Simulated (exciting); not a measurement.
Two BSE runs for the Al K edge of Al2O3, space group R3m. Run A: exciting, all-electron LAPW+lo, LDA, exchange and screened direct term (singlet BSE), 4×4×4 shifted k points, 18 conduction bands, |G+q| up to 3 bohr⁻¹, full RPA screening with nempty = 40, Lorentzian half width 0.45 eV. Run B differs in one setting: k mesh, kernel cutoff, basis, band set, screening or width.

Energy from the Kohn–Sham onset, core level to the lowest empty state found on the meshes used; one zero for both, scaled to A's maximum:

```csv
E (eV),A,B
-5.0,0.01,0.00
-4.5,0.01,0.00
-4.0,0.02,0.00
-3.5,0.02,0.01
-3.0,0.03,0.01
-2.5,0.03,0.01
-2.0,0.05,0.01
-1.5,0.08,0.02
-1.0,0.15,0.05
-0.5,0.39,0.23
0.0,0.59,0.99
0.5,0.32,0.18
1.0,0.24,0.14
1.5,0.27,0.19
2.0,0.35,0.38
2.5,0.42,0.72
3.0,0.38,0.32
3.5,0.42,0.37
4.0,0.51,0.49
4.5,0.68,0.61
5.0,0.97,1.54
5.5,0.76,0.57
6.0,0.51,0.43
6.5,0.42,0.43
7.0,0.37,0.30
7.5,0.38,0.49
8.0,0.36,0.40
8.5,0.31,0.34
9.0,0.22,0.17
9.5,0.16,0.12
10.0,0.14,0.12
10.5,0.14,0.14
11.0,0.11,0.09
11.5,0.09,0.09
12.0,0.08,0.06
12.5,0.07,0.05
13.0,0.07,0.05
13.5,0.07,0.06
14.0,0.08,0.06
14.5,0.09,0.07
15.0,0.11,0.05
15.5,0.17,0.14
```

Which is the likeliest?

The half width (eV) from 0.45 to 0.11. Against run A the r.m.s. difference is 49 %. The highest maximum lies at 5.2 eV (2.07), against 5.1 eV (1.00). Only the width of each line changes; the area stays. A table step wider than the lines misses their tops. Other settings could leave a like mark; this is the change that was made.

Run times and hardware (exciting, LDA, LAPW, Al2O3, 5 atoms, k-mesh 4×4×4), on shared hosts:

| run | empty bands | hardware | wall time |
| --- | --- | --- | --- |
| SCF | – | 4 MPI ranks of Arm Neoverse V2 | 81 s |
| core-level BSE, from stored matrix elements | 18 | 4 MPI ranks of Arm Neoverse V2 | 11 min |
| core-level BSE, from stored matrix elements | 18 | 4 threads of Arm Neoverse V2 | 9 s |

Each time is that of one step. Some steps read the files of earlier runs, which need not all be listed here.

[Banner, clock and machine lines of the logs are left out without a mark of their own.]

[Logs are printed without paths, hosts, clocks, repeated set-up lines and the standing remarks that a program may print on its own settings, such as how far it seeks lower states.]

[Hosts, paths, dates, database ids (printed as entryN), source tags and the programs' standing remarks are cut or masked in the printed files.]
